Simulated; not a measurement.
# Charge state −2 of Al_H in AlH3 (R-3c), part 3 of 3

How does the lattice of AlH3 (R-3c) respond to Al_H at charge −2, and which states lie at the filling edge? The model is a cell of 64 host atoms with 1 H taken out and 1 Al put in.

Plane-wave PAW DFT, r2SCAN; relaxation and single points of a defect supercell at fixed charge in a uniform background.

So far. Step 2 (Relaxing the atoms, r2SCAN): After 100 cycles the residual stands at 0.011, against 0.012 at cycle 51 and a least value of 0.011. The cap of 100 cycles in the input ended the loop.

## 4. Levels and charges at this geometry

Level of this step: plane-wave PAW DFT, r2SCAN; single point of a charged defect supercell on the structure relaxed with r2SCAN.

The relaxed structure is kept and the sampling changed to a 2×2×2 shifted mesh. This run also reports how far each state near the gap is spread.

The sampling is now a 2×2×2 shifted mesh.

qm2.point/input.yaml reads:

```yaml
crystal:
  checkpoint: "../qm2.relax_smeared.run"
  host: checkpoint
total_charge: -2
basis:
  ecutwfc: 500
  xc_grid: 2
hamiltonian:
  xc: r2scan
kpoints:
  mp_grid: { grid: [2, 2, 2], shift: [0.5, 0.5, 0.5] }
scf:
  occupations: { method: fermi_dirac, width: 0.01 }
  max_iter: 100
output:
  forces: true
  eigenvalues: true
  charged_corrections:
    epsilon: [4.62, 4.62, 4.82]
    static_epsilon: [11.29, 11.29, 13.67]
    defect_position: [0.375, 0.55869, 0.69131]
  eigenstates: { localisation: true }
  populations: true
  band_densities: [{ bands: [v1, v1] }, { bands: [c1, c1] }]
  write_density: true
  write_potential: true
  volumetric_format: npy
checkpoint:
  read: "../qm2.relax_smeared.run"
  write: "../qm2.point.run"
  compress: false
  write_wavefunctions: false
  write_every: 100000
```

Command:

```bash
$ dft run input.yaml --threads 2 --pin off --max-ram 3768MiB --backend cpu --events-out ev --progress --plain --runs-dir out
```

Numbers of over 12 decimals in the logs are rounded to 6 here.

Output:

```text
[...]
crystal.checkpoint: the structure is that of <dir>, a `relax` run, at its step 16: its result, under r2scan at a charge of -2 e; 64 atoms read, 0 with a starting moment; crystal.structure_sha256 for this input is
[...]
Crystal: 64 atoms, lattice volume = 533.723 Å³
Basis set: ecut = 500 eV, 13541 PW (Γ), exchange–correlation on 144×144×144 points (8 copies of the dense FFT grid, shifted against one another)
Bands: 114, of which v1, the nominal top of the filled ones, is band 50 counted from 1 (49 counted from 0)
Symmetry: 1 space group operations
[...]
k-points: 4 of 8 (time reversal used)
[...]
SCF iter   7: F=-9926.478159 eV  HF=-9926.478159 eV  |F-HF|=2.98e-8  |Δ(HF+E_count)|=   1.54e-8  Δρ=2.11e-6  dr2=7.64e-8  dr2_τ=4.31e-10  ethr=1.00e-10  ⟨swp⟩=12.2  Hψ=2968  notcnv=0
SCF 1 converged in 7 iterations: F = -9926.478159 eV  dr2 = 7.64e-8
[...]
SCF converged after 7 iterations
Free energy (F): -9926.478159 eV
[...]
Internal energy: -9926.471455 eV  (E = F + TS)
E sigma→0 (E₀):  -9926.474807 eV
Entropy (-TS):   -0.006704 eV (-0.105 meV/atom)
Fermi energy:    5.240986 eV
[...]
--- Forces (eV/Å), atoms counted from 1 ---
  atom   1  Al     0.04156897     0.01894728    -0.01961144
  atom   2  Al    -0.08139216     0.02236914    -0.05257877
  [... 10 atoms left out ...]
  atom  13  H     -0.10764349    -0.03349304    -0.00589043
  atom  14  H     -0.04978792    -0.09126145    -0.02229025
  [... 8 atoms left out ...]
  atom  23  H     -0.07154256     0.08490391    -0.12525593
  [... 1 atom left out ...]
  atom  25  Al     0.07176514    -0.00996159     0.00111360
  [... 1 atom left out ...]
  atom  27  H     -0.04734793    -0.04280069    -0.00840422
  atom  28  Al     0.10602971     0.25581918     0.09900764
  atom  29  H     -0.07310903     0.10192737     0.12155177
  [... 16 atoms left out ...]
  atom  46  H      0.00639969    -0.05559794     0.01207964
  [... 9 atoms left out ...]
  atom  56  H     -0.00767610     0.01117675     0.00765518
  [... 1 atom left out ...]
  atom  58  Al     0.17113511    -0.05989742     0.12439204
  [... 6 atoms left out ...]
  max |Σ_I F_I| component: 1.16e-3 eV/Å
[...]
F Makov-Payne    = n/a  (the rows are of the electrons' constant alone; dft place-levels tells what screens the charge)
[...]
--- Band table (eV) ---
[...]
[... further k-points left out ...]
--- Löwdin populations: 64 sites ---
  site symbol       q [e]
     0     Al      2.3060
     1     Al      2.3293
  [... 10 atoms left out ...]
    12      H      1.2314
    13      H      1.2448
  [... 8 atoms left out ...]
    22      H      1.2431
  [... 1 atom left out ...]
    24     Al      2.4839
  [... 1 atom left out ...]
    26      H      1.2511
    27     Al      2.9321
    28      H      1.2359
  [... 16 atoms left out ...]
    45      H      1.1687
  [... 9 atoms left out ...]
    55      H      1.2398
  [... 1 atom left out ...]
    57     Al      2.4642
  [... 6 atoms left out ...]
  spilling = 0.010222 (of n_electrons = 100.000000)
--- Band densities, each state counted as filled ---
  window                                       electrons  max residual (eV)  cut levels
  bands: [v1, v1]                               2.000000             2.9e-9           0
  bands: [c1, c1]                               2.000000             9.1e-5           0
```

Wall time 63 s (2 threads of Intel Xeon Platinum 8259CL at 2.50GHz (Skylake/Cascade Lake), shared host); peak memory 1.4 GiB; 1.9 min of CPU time.

Under r2SCAN at a 2×2×2 shifted mesh the largest force component on this structure is 0.30 eV/Å, so it isn't at rest in these settings.

From eigenstates.tsv, first k-point; energies on the run's zero. The participation number counts the atoms that a state is spread over, of 64; bands count from 0.

```
spin  band  energy (eV)  occupation  participation  largest share on  share
both    45        0.998        2.00           33.3               H51   0.06
both    46        1.062        2.00           17.3               H47   0.17
both    47        2.227        2.00           11.9              Al28   0.24
both    48        3.414        2.00           14.4              Al28   0.17
both    49        4.672        2.00           45.8              Al58   0.06
both    50        5.245        0.79           51.2              Al28   0.06
both    51        5.500        0.00           57.7               H32   0.03
both    52        5.830        0.00           50.1              Al28   0.05
both    53        6.072        0.00           53.0              Al26   0.04
both    54        6.330        0.00           56.2              Al50   0.03
both    55        6.428        0.00           56.9               H23   0.03
```

Löwdin populations of the atoms near the centre, and their excess over far atoms of the same element, which can also hold differences between inequivalent host sites (the log counts sites from 0):

```
atom  distance from the centre (Å)  electrons  excess
Al28                          1.31      2.932   0.625
Al25                          1.77      2.484   0.177
Al58                          1.94      2.464   0.158
 H23                          2.28      1.243  -0.007
 H29                          2.33      1.236  -0.015
 H27                          2.36      1.251   0.001
 H56                          2.48      1.240  -0.011
 H14                          2.50      1.245  -0.006
```

Electrostatic potential energy in the ac plane at fractional y = 0.561, through the centre, with atoms of Al and H within 0.45 Å of it. With pseudopotentials it is smooth inside the atoms' cores, unlike the true potential.

Ten even steps from '_' (-14 eV) to '@' (7 eV), each cell a mean:
```
..__++%%@@@@@@@@%%##--__::..__++%%@@@@@@%%++++--__..
____--##%%@@@@@@@@%%##--______==##@@@@@@@@####**::__
..::==##%%@@%%%%%%%%%%##**====**%%%%@@%%%%%%%%%%##==
****##%%%%@@%%%%######%%%%%%##%%%%@@@@%%%%%%%%@@%%%%
%%%%%%%%@@@@@@%%##****##%%%%%%%%@@@@@@@@%%%%%%@@@@@@
@@@@@@@@@@@@@@@@%%**++**##%%@@@@@@@@@@@@%%****%%@@@@
@@@@@@@@@@@@@@@@@@%%##**##%%@@@@@@@@@@@@%%--__--%%@@
@@@@@@@@@@@@@@@@@@@@%%%%%%%%@@@@@@@@@@@@@@**..__**@@
@@@@@@@@@@@@@@@@@@@@@@%%%%@@@@@@@@@@@@@@@@%%**==**%%
##%%@@@@@@@@@@@@@@@@%%####%%@@@@@@@@@@@@@@%%**==--++
::**%%@@@@@@@@@@@@%%##++==++##%%@@@@@@@@@@%%++..____
__::**%%@@@@@@@@%%##**::__..--**%%@@@@@@%%##**..__..
::__--##@@@@@@@@##++**--______--##%%@@@@%%****--__..
____::**%%@@@@@@%%####++..____..++%%@@@@@@%%##**--__
::..--**%%%%%%%%%%%%%%%%**::__..==##%%@@%%%%%%%%##==
##****##%%%%%%%%%%%%@@@@%%##++==**##%%%%%%%%%%@@@@%%
@@%%%%%%@@@@%%%%####%%@@@@%%%%##%%%%@@@@%%%%%%@@@@@@
@@@@@@@@@@@@@@%%==::**@@@@@@@@@@@@@@@@@@%%####%%@@@@
@@@@@@@@@@@@@@%%==____##@@@@@@@@@@@@@@@@@@**..--%%@@
@@@@@@@@@@@@@@@@##--..**%%@@@@@@@@@@@@@@@@##..__==@@
@@@@@@@@@@@@@@%%##**==++##%%@@@@@@@@@@@@@@%%**::==%%
%%@@@@@@@@@@@@%%##--__..--**%%@@@@@@@@@@@@%%**++==**
==##@@@@@@@@@@%%##::__..__..**%%@@@@@@@@@@%%++..__..
__--##@@@@@@@@@@##==__----..::##@@@@@@@@%%##++..__..
```
Columns run along a (9.4 Å; values clipped at the 3rd and 97th percentile), rows up along c (9.4 Å). Atoms in or near the plane, at fractional coordinates: Al at (0.00, 0.00), H at (0.37, 0.22), H at (0.33, 0.44), Al at (0.00, 0.50), Al at (0.48, 0.02), H at (0.88, 0.18), H at (0.87, 0.69).

Valence density in the ac plane at fractional y = 0.561, through the centre, with atoms of Al and H within 0.45 Å of it. It is the smooth field of the valence electrons, not physical close to the nuclei.

Values in e/Å³, 13 rows by 16 columns, each cell a mean:
```
0.1 0.2 0.1 0.1 0.1 0.2 0.2 0.1 0.1 0.2 0.1 0.1 0.2 0.5 0.4 0.1
0.2 0.2 0.1 0.1 0.2 0.2 0.2 0.2 0.2 0.2 0.1 0.1 0.1 0.2 0.2 0.2
0.1 0.1 0.1 0.1 0.2 0.3 0.3 0.2 0.2 0.2 0.1 0.1 0.2 0.2 0.1 0.1
0.0 0.1 0.1 0.1 0.1 0.2 0.3 0.2 0.1 0.1 0.1 0.0 0.2 0.9 0.7 0.1
0.1 0.0 0.0 0.0 0.0 0.1 0.2 0.2 0.1 0.1 0.0 0.0 0.1 0.4 0.8 0.3
0.1 0.1 0.0 0.0 0.1 0.1 0.2 0.2 0.2 0.1 0.0 0.1 0.1 0.2 0.2 0.2
0.1 0.2 0.1 0.1 0.2 0.4 0.3 0.2 0.2 0.2 0.1 0.1 0.2 0.4 0.3 0.1
0.1 0.2 0.2 0.1 0.1 0.3 0.4 0.2 0.2 0.2 0.2 0.1 0.1 0.3 0.3 0.2
0.2 0.2 0.1 0.1 0.1 0.2 0.1 0.1 0.1 0.2 0.2 0.1 0.1 0.1 0.1 0.1
0.1 0.1 0.1 0.1 0.2 0.8 0.5 0.1 0.1 0.1 0.1 0.1 0.2 0.4 0.3 0.1
0.1 0.0 0.1 0.0 0.1 0.6 1.0 0.3 0.1 0.1 0.1 0.0 0.1 0.7 1.2 0.3
0.1 0.0 0.0 0.1 0.1 0.2 0.3 0.2 0.1 0.0 0.0 0.0 0.1 0.2 0.5 0.4
0.2 0.1 0.0 0.1 0.2 0.3 0.2 0.1 0.1 0.1 0.1 0.1 0.2 0.3 0.2 0.2
```
Columns run along a (9.4 Å), rows up along c (9.4 Å). Atoms in or near the plane, at fractional coordinates: Al at (0.00, 0.00), H at (0.37, 0.22), H at (0.33, 0.44), Al at (0.00, 0.50), Al at (0.48, 0.02), H at (0.88, 0.18), H at (0.87, 0.69).

From the caveats of place-levels on the r2SCAN run of this state at a 2×2×2 shifted mesh, each cut to its opening words:

- charge −2: how wide its charge is, is not read beside other atoms or cores, and a band state would take no correction
- charge −2: a band-filling correction moves a carrier to the host's band edge, which changes its energy by -1.730 eV
- charge −2: its alignment with the host at atomic sites is doubtful: the cell is too small to show whether the defect's potential has decayed: take a larger one
- charge −2: the host's ions (past the first shell or, of a walk that freed a part, those that it held) aren't shown at rest: they stand up to 0.626 Å off their sites, 0.21 [...]
- charge −2: the far atoms show a dipole or second moment of the defect's charge, for which the correction takes or leaves out 0.195 eV: further moments aren't read, and [...]

## 5. Results

- charge: −2
- total moment: none, the run has no spin polarisation
- energy gained in the first finished relaxation of this state as set up: 13.47 eV, from the randomly displaced start
- largest displacement from the ideal sites: 1.30 Å
- neighbours of Al28: H 1.65, H 1.73, H 2.28, Al 2.47, Al 2.51, Al 2.52, H 2.55, H 2.57 Å
- move of Al28 off its site: 1.30 Å
- states at the filling edge: filled in part

**Reading.** At charge −2 the cell relaxes by 13.47 eV from its start (a figure that depends in part on that start) in its first finished relaxation; after the last one (r2SCAN) atoms stand up to 1.30 Å from the ideal sites. place-levels (r2SCAN) holds charge −2 at 0 μB, and puts (−1/−2) at 3.50 eV (with band filling) above the valence top, with a gap of 3.04 eV. The energy fell by 13.474 eV from the randomly displaced start; against the sites as typed, Al28 ends farthest off, by 1.30 Å, once the mean shift is taken out. Al28 ends 1.31 Å from where it was put, so the defect's name tells the start alone. Under r2SCAN at a 2×2×2 shifted mesh, some levels at the filling edge are filled in part, under a smearing of 0.01 eV. Under r2SCAN at a 2×2×2 shifted mesh, the place-levels run that reads this state adds a band-filling term of -1.73 eV, which it does where it finds carriers beyond a band edge of the host. Fixed occupations did not converge here, and a width of 0.01 eV did. What this leaves open: the images are only 8.9 Å apart; r2SCAN makes the gap too small and tends to spread out bound carriers; force components of up to 0.30 eV/Å remain in a run at the final settings.

[Logs are printed without paths, hosts, clocks, repeated set-up lines and the standing remarks that a program may print on its own settings, such as how far it seeks lower states.]

[Hosts, paths, dates, database ids (printed as entryN), source tags and the programs' standing remarks are cut or masked in the printed files.]

[A defect's name tells the site on which it was built; relaxed atoms can leave that site.]

[For some hosts the program warned that the k-mesh of the response run may be too coarse for force constants and the static dielectric constant; such warnings are not shown here.]
